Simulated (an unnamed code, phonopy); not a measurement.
# Aluminum: free energy at 0 K against volume, fitted and tested on a withheld row

System: Aluminum, 1 Al in the cell, space group Fm-3m. From the study “Al (Aluminum, Fm-3m): thermal expansion from first principles”.

Method: DFT PBEsol, scalar-relativistic, plane waves, PAW (unnamed code). C_P at room temperature is 96 % of the classical 3R an atom; C_V is 93 %, and the rest is expansion work. In this metal the study includes the electrons' free energy, which adds a term that grows with temperature, so the heat capacities need not level off at 3R.

The table, with one value held back:

```
volume (Å³/atom)  free energy at 0 K (meV/atom)
           16.17                           3.37
          16.414                           3.10
          16.738                           5.40
          17.029                           9.83
          17.325                              ?
          17.627                          24.97
```

**Question.** What free energy at 0 K should the row at volume = 17.325 Å³/atom hold? Fit a suitable law to the other rows.

**Law.** Energy against volume follows the Birch–Murnaghan form, which is a polynomial in the Eulerian strain: second order (which fixes B′ at 4), a parabola in t = (V/17.029)^(−2/3) − 1. In symbols, E = c0 + c1 t + c2 t², with free energy at 0 K in meV/atom.

**Fit.** Least squares on 5 rows gives c0 = 9.808, c1 = -476.866 and c2 = 8350.11.

```
volume (Å³/atom)          t  computed     fit  computed − fit
           16.17   0.035109      3.37   3.358           0.012
          16.414   0.024825      3.10   3.116          -0.016
          16.738   0.011557      5.40   5.412          -0.012
          17.029          0      9.83   9.808           0.022
          17.627  -0.022747     24.97  24.976          -0.006
```

The slope vanishes at t = 0.02855, so the minimum lies at V = 17.029 × (1 + t)^(−3/2) = 16.32 Å³/atom. There B = V d²E/dV² = (4/9)(1 + t)² (d²E/dt²) / V = 77.1 GPa.

**Prediction.** At volume = 17.325 Å³/atom, t = -0.011423, so the law predicts 16.345 meV/atom. The computed value is 16.38 meV/atom, 0.035 above the prediction. The row lies between fitted rows, so this is an interpolation. The miss is 2.4 times the rms residual of the fit, 0.014.

Wall times in the study that this comes from, which may hold more runs than are used here (unnamed code, PBEsol, Al, 1 atom), all on 4 threads of Arm Neoverse V2, shared host:

| run | k-mesh | cutoff | q-mesh | wall time |
| --- | --- | --- | --- | --- |
| SCF | 8×8×8 | 420 eV | – | 0.67 s |
| cell relaxation | 18×18×18 | 420 eV | – | 1.4 s |
| cell relaxation | 20×20×20 | 420 eV | – | 1.3 s |
| cell relaxation | 20×20×20 | 550 eV | – | 1.3 s |
| DFPT phonons and thermal expansion | 20×20×20 | 550 eV | 4×4×4 | 6.8 min |
| DFPT phonons and thermal expansion | 32×32×32 | 487.2 eV | 4×4×4 | 28 min |
| DFPT phonons and thermal expansion | 21×21×21 | 487.2 eV | 7×7×7 | 32 min |

[Logs are printed without paths, hosts, clocks, repeated set-up lines and the standing remarks that a program may print on its own settings, such as how far it seeks lower states.]

[Hosts, paths, dates, database ids (printed as entryN), source tags and the programs' standing remarks are cut or masked in the printed files.]

[A step with changed settings may run another functional than the one named; its input shows which.]
